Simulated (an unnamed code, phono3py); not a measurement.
# Heat carried by phonons in TePb (Fm-3m), part 3 of 4

Wanted: κ(T), lifetimes and mean free paths for TePb.

Experimental results on record:
- thermal conductivity 2.4 W/m/K near room temperature (given in “Ultralow thermal conductivity from transverse acoustic phonon suppression in distorted crystalline \alpha-MgAgSb”, 2020, arxiv:2001.07070)
- thermal conductivity 2.4 W/m/K near room temperature (given in “Ultralow thermal conductivity from transverse acoustic phonon suppression in distorted crystalline α-MgAgSb”, 2020, pmc:7029039)

unnamed code; DFT LDA, scalar-relativistic, plane waves, PAW; PAW set soft_1.

So far. Step 2 (Probe on a coarse mesh): The start is under -1.7 GPa at this level and looks like an insulator or semiconductor on this mesh. Step 5 (Relaxing to small residual forces and stress): The residual pressure is 1.2e-5 GPa, small enough for phonons. The relaxed cell has a = 6.380 Å (conventional setting).

### Step 6. Third-order constants on small settings, q-mesh of the transport sums 11×11×11, supercell 2×2×2

A small supercell and a short cutoff cost little, and show how far such settings carry.

Contents of input.yaml:

```yaml
crystal:
  lattice:
    - [0.0, 3.1901601456, 3.1901601456]
    - [3.1901601456, 0.0, 3.1901601456]
    - [3.1901601456, 3.1901601456, 0.0]
  atoms:
    - { symbol: Te, position: [0.5, 0.5, 0.5] }
    - { symbol: Pb, position: [0.0, 0.0, 0.0] }
kpoints:
  mp_grid: { grid: [8, 8, 8] }
hamiltonian:
  xc: lda
  pseudopotentials: { kind: paw, paw: { folder: soft_1 }, xc_functional: pbe }
scf:
  occupations: { method: fixed }
  lower_state_search: "off"
output:
  eigenvalues: true
phonons:
  method: fd
  dielectric: true
  supercell: [2, 2, 2]
  temperatures: { t_max: 1000, t_step: 50 }
  qpath:
    path:
      - [[0.0, 0.0, 0.0], [0.5, 0.0, 0.5], [0.625, 0.25, 0.625]]
      - [[0.375, 0.375, 0.75], [0.0, 0.0, 0.0], [0.5, 0.5, 0.5], [0.5, 0.25, 0.75], [0.5, 0.0, 0.5]]
    npoints: 10
  third_order: { supercell: [2, 2, 2], pair_cutoff: 3.34 }
  lattice_thermal_conductivity:
    qmesh: [11, 11, 11]
    temperatures: [100.0, 150.0, 200.0, 300.0, 400.0, 500.0, 600.0, 800.0]
    isotope_mass_variance:
      - { species: Pb, variance: 1.944e-05 }
      - { species: Te, variance: 0.0002839 }
```

On the command line:

```
dft run input.yaml --threads 8 --pin off --max-ram 19456MiB --backend cpu --events-out ev --progress --plain --runs-dir out
```

Numbers of over 12 decimals in the logs are rounded to 6 here.

Output:

```text
Warning: phonons.dielectric: true without phonons.rigid_motions: the static dielectric tensor ε⁰ will be withheld (ε∞, Z* and the rows of modes are given); for a crystal or a slab, whose only rigid motions are the translations, set phonons.rigid_motions: translations
[...]
Crystal: 16 atoms, lattice volume = 519.466 Å³
Basis set: ecut = 420 eV, 10081 PW (Γ)
Bands: 144, of which v1, the nominal top of the filled ones, is band 120 counted from 1 (119 counted from 0)
Symmetry: 384 space group operations
k-points: 8 of 64
[...]
SCF iter   1: F=—  HF=-147457.052441 eV  |F-HF|=—  |Δ(HF+E_count)|=         —  Δρ=4.08e-8  dr2=6.33e-12  ethr=1.00e-12  ⟨swp⟩=3.0  Hψ=2894  notcnv=0
[...]
SCF iter   2: F=-147457.052441 eV  HF=-147457.052441 eV  |F-HF|=0.00e0  |Δ(HF+E_count)|=  2.91e-11  Δρ=2.02e-8  dr2=1.02e-12  ethr=1.00e-12  ⟨swp⟩=3.6  Hψ=2530  notcnv=0
SCF 1 converged in 2 iterations: F = -147457.052441 eV  dr2 = 1.02e-12
[...]
Crystal: 2 atoms, lattice volume = 64.933 Å³
Basis set: ecut = 420 eV, 1243 PW (Γ), exchange–correlation on 64×64×64 points (8 copies of the dense FFT grid, shifted against one another)
Bands: 19, of which v1, the nominal top of the filled ones, is band 15 counted from 1 (14 counted from 0)
Symmetry: 48 space group operations
k-points: 59 of 512 (irreducible under 8 space group operations, time reversal used)
[...]
SCF iter   3: F=-18432.131556 eV  HF=-18432.131556 eV  |F-HF|=7.28e-11  |Δ(HF+E_count)|=  1.42e-10  Δρ=3.27e-7  dr2=5.38e-11  ethr=1.00e-12  ⟨swp⟩=6.6  Hψ=6775  notcnv=0
SCF 2 converged in 3 iterations: F = -18432.131556 eV  dr2 = 5.38e-11
[...]
NSCF: frozen V_eff on 34 k-points
DFPT response loops at Γ: preconditioner auto → none (the input reference at scf.mixing.eps_inf says where Resta's filter doesn't serve); β = 0.50; Broyden in place of MSR1
── the response to a field inside a basis, on 12×12×12 k-points: an SCF that follows is theirs, and a resumed run solves both again ──
Bands: 16, of which v1, the nominal top of the filled ones, is band 15 counted from 1 (14 counted from 0)
k-points: 182 of 1728 (irreducible under 12 space group operations)
[...]
Eigensolver: Dense (182 Hₖ)
SCF iter   1: F=—  HF=-18432.122412 eV  |F-HF|=—  |Δ(HF+E_count)|=         —  Δρ=1.17e-4  dr2=3.41e-6  ethr=1.00e-1
[...]
SCF iter   4: F=-18432.122411 eV  HF=-18432.122411 eV  |F-HF|=6.73e-10  |Δ(HF+E_count)|=   3.58e-8  Δρ=2.88e-6  dr2=1.39e-9  ethr=3.62e-10
SCF 1 converged in 4 iterations: F = -18432.122411 eV  dr2 = 1.39e-9
[...]
Symmetry: 8 space group operations
k-points: 13 of 64 (time reversal used)
[...]
SCF iter   7: F=-147457.052433 eV  HF=-147457.052433 eV  |F-HF|=5.82e-11  |Δ(HF+E_count)|=  2.91e-11  Δρ=1.67e-8  dr2=2.13e-12  ethr=1.00e-12  ⟨swp⟩=7.2  Hψ=8496  notcnv=0
SCF 2 converged in 7 iterations: F = -147457.052433 eV  dr2 = 2.13e-12
[...]
SCF iter   7: F=-147457.052430 eV  HF=-147457.052430 eV  |F-HF|=2.91e-11  |Δ(HF+E_count)|=  2.91e-11  Δρ=1.38e-8  dr2=2.58e-12  ethr=1.00e-12  ⟨swp⟩=6.9  Hψ=8302  notcnv=0
SCF 3 converged in 7 iterations: F = -147457.052430 eV  dr2 = 2.58e-12
Symmetry: 96 space group operations
k-points: 13 of 64
[...]
SCF iter   3: F=-147457.052441 eV  HF=-147457.052441 eV  |F-HF|=2.91e-11  |Δ(HF+E_count)|=  8.73e-11  Δρ=3.56e-8  dr2=7.60e-12  ethr=1.00e-12  ⟨swp⟩=2.0  Hψ=3868  notcnv=0
SCF 4 converged in 3 iterations: F = -147457.052441 eV  dr2 = 7.60e-12
Symmetry: 6 space group operations
[...]
SCF iter   1: F=—  HF=-147457.051614 eV  |F-HF|=—  |Δ(HF+E_count)|=         —  Δρ=2.78e-4  dr2=1.16e-3  ethr=1.86e-7  ⟨swp⟩=3.2  Hψ=9477  notcnv=0  defer=277
eigensolver tolerance schedule calibrated: the retry pair's looser diagonalisation under-reported the residual by θ = 0.62 (0.15/decade); ethr = c·dr2/N_el runs at the constant in force after the calibration composes with the one it found (an armed cap, an earlier calibration), c = 4.7e-2
[...]
SCF iter   2: F=—  HF=-147457.051347 eV  |F-HF|=—  |Δ(HF+E_count)|=   2.67e-4  Δρ=1.21e-4  dr2=1.18e-4  ethr=1.86e-7  ⟨swp⟩=2.2  Hψ=3210  notcnv=0  defer=274
[...]
SCF 5 converged in 7 iterations: F = -147457.050865 eV  dr2 = 1.63e-10
Symmetry: 2 space group operations
k-points: 24 of 64 (time reversal used)
[...]
SCF 6 converged in 8 iterations: F = -147457.047461 eV  dr2 = 1.84e-10
[...]
SCF iter   7: F=-147457.051109 eV  HF=-147457.051109 eV  |F-HF|=2.91e-11  |Δ(HF+E_count)|=  1.46e-10  Δρ=1.20e-7  dr2=1.29e-10  ethr=1.00e-12  ⟨swp⟩=5.7  Hψ=11872  notcnv=0
SCF 7 converged in 7 iterations: F = -147457.051109 eV  dr2 = 1.29e-10
Symmetry: 1 space group operations
k-points: 36 of 64 (time reversal used)
[...]
SCF iter   5: F=—  HF=-147457.049655 eV  |F-HF|=—  |Δ(HF+E_count)|=   4.51e-4  Δρ=3.50e-6  dr2=1.14e-7  ethr=8.99e-10  ⟨swp⟩=2.0  Hψ=8874  notcnv=0  defer=705
[...]
SCF iter   2: F=—  HF=-147457.050470 eV  |F-HF|=—  |Δ(HF+E_count)|=   5.47e-4  Δρ=1.48e-4  dr2=1.82e-4  ethr=9.45e-7  ⟨swp⟩=2.2  Hψ=5509  notcnv=0  defer=515
[...]
SCF iter   8: F=-147457.049965 eV  HF=-147457.049965 eV  |F-HF|=0.00e0  |Δ(HF+E_count)|=  1.46e-10  Δρ=1.32e-7  dr2=1.04e-10  ethr=1.00e-12  ⟨swp⟩=5.2  Hψ=11530  notcnv=0
SCF 20 converged in 8 iterations: F = -147457.049965 eV  dr2 = 1.04e-10
[...]
SCF iter   8: F=-147457.049347 eV  HF=-147457.049347 eV  |F-HF|=5.82e-11  |Δ(HF+E_count)|=  8.73e-11  Δρ=1.36e-7  dr2=1.17e-10  ethr=1.00e-12  ⟨swp⟩=5.2  Hψ=11414  notcnv=0
SCF 21 converged in 8 iterations: F = -147457.049347 eV  dr2 = 1.17e-10
[...]
SCF iter   8: F=-147457.049761 eV  HF=-147457.049761 eV  |F-HF|=2.91e-11  |Δ(HF+E_count)|=  1.75e-10  Δρ=1.39e-7  dr2=1.17e-10  ethr=1.00e-12  ⟨swp⟩=5.4  Hψ=17588  notcnv=0
SCF 22 converged in 8 iterations: F = -147457.049761 eV  dr2 = 1.17e-10
[...]
SCF iter   8: F=-147457.050015 eV  HF=-147457.050015 eV  |F-HF|=5.82e-11  |Δ(HF+E_count)|=  8.73e-11  Δρ=1.32e-7  dr2=1.14e-10  ethr=1.00e-12  ⟨swp⟩=5.3  Hψ=11539  notcnv=0
SCF 23 converged in 8 iterations: F = -147457.050015 eV  dr2 = 1.14e-10
[...]
SCF iter   8: F=-147457.049657 eV  HF=-147457.049657 eV  |F-HF|=5.82e-11  |Δ(HF+E_count)|=    0.00e0  Δρ=1.29e-7  dr2=1.00e-10  ethr=1.00e-12  ⟨swp⟩=5.2  Hψ=17150  notcnv=0
SCF 24 converged in 8 iterations: F = -147457.049657 eV  dr2 = 1.00e-10
[...]
SCF iter   8: F=-147457.049758 eV  HF=-147457.049758 eV  |F-HF|=5.82e-11  |Δ(HF+E_count)|=  1.75e-10  Δρ=1.40e-7  dr2=1.22e-10  ethr=1.00e-12  ⟨swp⟩=5.4  Hψ=17515  notcnv=0
SCF 25 converged in 8 iterations: F = -147457.049758 eV  dr2 = 1.22e-10
[...]
SCF iter   8: F=-147457.049499 eV  HF=-147457.049499 eV  |F-HF|=5.82e-11  |Δ(HF+E_count)|=    0.00e0  Δρ=1.32e-7  dr2=1.02e-10  ethr=1.00e-12  ⟨swp⟩=5.2  Hψ=11530  notcnv=0
SCF 26 converged in 8 iterations: F = -147457.049499 eV  dr2 = 1.02e-10
SCF converged after 2 iterations
Free energy (F): -147457.052441 eV
[...]
Internal energy: -147457.052441 eV  (E = F + TS)
E sigma→0 (E₀):  -147457.052441 eV
Fermi energy:    9.051737 eV
[...]
--- Band table (eV; the first three rows and the last of 8) ---
  k-point 0: bands = [... 116 lower, 9.0517, 9.0517, 9.0517, 9.0517, 9.6275, 9.6275, 9.6275, 9.6275, ... 20 higher]
  k-point 1: bands = [... 116 lower, 8.0415, 8.0415, 8.0415, 8.7634, 10.1210, 10.5495, 10.5495, 10.6662, ... 20 higher]
  k-point 2: bands = [... 116 lower, 7.7606, 7.7606, 8.3407, 8.3407, 11.0855, 11.0855, 11.4250, 11.4250, ... 20 higher]
  k-point 7: bands = [... 116 lower, 8.5530, 8.5530, 8.5530, 8.5530, 10.4844, 10.4844, 10.4844, 10.4844, ... 20 higher]
--- Phonons: 2 displaced members + reference (amplitude 0.0025 Å, Σ member SCF iterations 14) ---
  symmetry images taken by strict's conditions (phonons.symmetry_images: auto; settled by no image being taken that strict refuses); asymmetry of the core-correction force 1.2e-14 eV/Å at the most on a site, 1.6e-13 eV/Å summed over every site of the supercell
  ASR residual: 3.017e-5 → 0.000e0 eV/Å²; symmetrization residual: 4.639e-6 eV/Å²
  largest component of a force at the reference: 3.1e-28 eV/Å
  ASR residual per site (eV/Å²): 2.31e-5 3.02e-5
  Γ frequencies (cm⁻¹): 0.00 0.00 0.00 42.81 42.81 42.81
  Unit cell's response to a homogeneous field: 3 representative field directions (Σ response iterations 15)
  ε∞ (high-frequency dielectric tensor):
       32.768661     0.000000     0.000000
        0.000000    32.768661     0.000000
        0.000000     0.000000    32.768661
  ε⁰ (static dielectric tensor): not given — the deck does not say what the cell's rigid motions are, and on a molecule in a box or a wire the rigid rotations would enter the sum over the modes at Γ. For a crystal or a slab, whose only rigid motions are the translations, set phonons.rigid_motions: translations.
  Born effective charges Z* (e; rows j = field, columns β = displacement):
    site 0:
        -6.05722   -0.00000   -0.00000
         0.00000   -6.05722   -0.00000
         0.00000   -0.00000   -6.05722
    site 1:
         6.05722    0.00000    0.00000
        -0.00000    6.05722    0.00000
        -0.00000    0.00000    6.05722
  Z* charge neutrality: 7.426e-3 e pre-enforcement
  solved inside a basis spanned on the 8×8×8 k-mesh, on 12×12×12 k-points, its susceptibility summed on 16×16×16: ε∞ is read to err by 1.7e-1, Z* by 4.2e-2 e; Z* is corrected for what the basis lacks
  optical modes at Γ without the LO–TO term, one row a degenerate level:
      ω (cm⁻¹)  modes    IR ((D/Å)²/amu)
         42.81      3            32.1570
  optical modes at Γ + LO–TO along q̂ = [1.0000, 0.0000, 0.0000]:
      ω (cm⁻¹)  modes    IR ((D/Å)²/amu)
         42.81      2            21.4380
        112.15      1            10.7190
  optical modes at Γ + LO–TO along q̂ = [0.0000, 1.0000, 0.0000]:
      ω (cm⁻¹)  modes    IR ((D/Å)²/amu)
         42.81      2            21.4380
        112.15      1            10.7190
  optical modes at Γ + LO–TO along q̂ = [0.0000, 0.0000, 1.0000]:
      ω (cm⁻¹)  modes    IR ((D/Å)²/amu)
         42.81      2            21.4380
        112.15      1            10.7190
  density of states and harmonic sums: on the 18×18×18 q-mesh, interpolated from the force constants of a 2×2×2 supercell (with the dipole–dipole term)
  largest difference from the sums on the solved wave vectors: F 4.40e-2 eV, S 7.63e-5 and C_V 3.23e-5 eV/K
  zero-point energy: 0.026654 eV/cell   skipped modes (ω ≤ 0): 3   left out of the sums: 8.57e-5 of the cell's modes: C_V's classical limit lies that fraction below 3 k_B per atom; for a crystal, a wire or a layer, F and S can be off by more, and a phonons.interpolated_qmesh denser along its periods is the remedy for the sampling
--- Third-order force constants: 22 member SCFs in a 2×2×2 supercell (pair cutoff 3.340 Å, amplitude 0.03 Å, SCF threshold 1.00e-9 eV, Σ member SCF iterations 171) ---
[...]
38 force-constant blocks with the first atom in the home cell, fitted with 6 parameters over 4 symmetry orbits; no atom triplet left out
  sum-rule residual: 2.631e-1 → 8.882e-16 eV/Å³; symmetrization residual: 5.551e-3 eV/Å³; largest sum-rule correction relative to its orbit: 7.462e-2, on the orbit of the block of home site 0 with site 1 of cell (0, 0, 1) and site 1 of cell (0, 0, 1), whose norm before the correction was 6.699e0 eV/Å³
--- Lattice thermal conductivity: 11×11×11 mesh (56 irreducible points), tetrahedron method ---
  three-phonon and isotope scattering only; four-phonon, boundary and, in a metal, phonon-electron scattering are left out
  each conductivity is what the modes' populations carry and what the coherences between them add
  conductivity (a third of the tensor's trace), W/(m K), in the relaxation-time approximation and from the full solution:
       T (K)   relaxation time   full solution  iterations             ending  least Ritz value
      100.00            8.1377          8.7945           7          converged          6.946e-1
      150.00            5.5910          6.0610           8          converged          6.907e-1
      200.00            4.2551          4.6200           8          converged          6.885e-1
      300.00            2.8816          3.1333           8          converged          6.860e-1
      400.00            2.1829          2.3749           8          converged          6.847e-1
      500.00            1.7609          1.9160           8          converged          6.839e-1
      600.00            1.4789          1.6090           8          converged          6.834e-1
      800.00            1.1264          1.2248           8          converged          6.827e-1
```

The job ended after 12 min (8 threads of Arm Neoverse V1, shared host; peak memory 4 GiB; 88 min of CPU time).

This step gave:

- Γ frequencies: 0, 0, 0, 42.81, 42.81, 42.81 cm⁻¹ (negative: imaginary)
- lowest frequency on the path: 0 cm⁻¹
- zero-point energy: 0.02665 eV/cell
- point group: m-3m
- highest frequency: 113.4 cm⁻¹
- Debye temperature from the second moment: 139 K
- κ at 300 K (relaxation time): 2.882 W/m/K
- κ at 300 K (full solution): 3.133 W/m/K
- dipole term: run
- mean free path at half of κ: 15.5 nm
- share of κ above the three lowest branches: 0.187
- third-order blocks: 38
- periodic aliases dropped: 0
- largest relative sum-rule correction: 0.07462
- displaced cells, third order: 22

W/m/K. Kappa, by row:

```
T (K)  RTA xx  RTA yy  RTA zz  full xx  full yy  full zz  coherence part xx  coherence part yy  coherence part zz     ending  iterations  least Ritz value
  100   8.138   8.138   8.138    8.795    8.795    8.795            0.01467            0.01467            0.01467  converged           7             0.695
  150   5.591   5.591   5.591    6.061    6.061    6.061             0.0178             0.0178             0.0178  converged           8             0.691
  200   4.255   4.255   4.255     4.62     4.62     4.62            0.02017            0.02017            0.02017  converged           8             0.688
  300   2.882   2.882   2.882    3.133    3.133    3.133            0.02422            0.02422            0.02422  converged           8             0.686
  400   2.183   2.183   2.183    2.375    2.375    2.375            0.02789            0.02789            0.02789  converged           8             0.685
  500   1.761   1.761   1.761    1.916    1.916    1.916            0.03134            0.03134            0.03134  converged           8             0.684
  600   1.479   1.479   1.479    1.609    1.609    1.609            0.03457            0.03457            0.03457  converged           8             0.683
  800   1.126   1.126   1.126    1.225    1.225    1.225            0.04042            0.04042            0.04042  converged           8             0.683
```

This rung gives 2.88 W/(m K) at 300 K by relaxation time, but with 16 atoms, 1 neighbour distance inside the cutoff and a 11×11×11 mesh it is a test, not the conductivity of the crystal.

(Part 3 of 4 ends here.)

[Logs are printed without paths, hosts, clocks, repeated set-up lines and the standing remarks that a program may print on its own settings, such as how far it seeks lower states.]

[Hosts, paths, dates, database ids (printed as entryN), source tags and the programs' standing remarks are cut or masked in the printed files.]

[A step with changed settings may run another functional than the one named; its input shows which.]
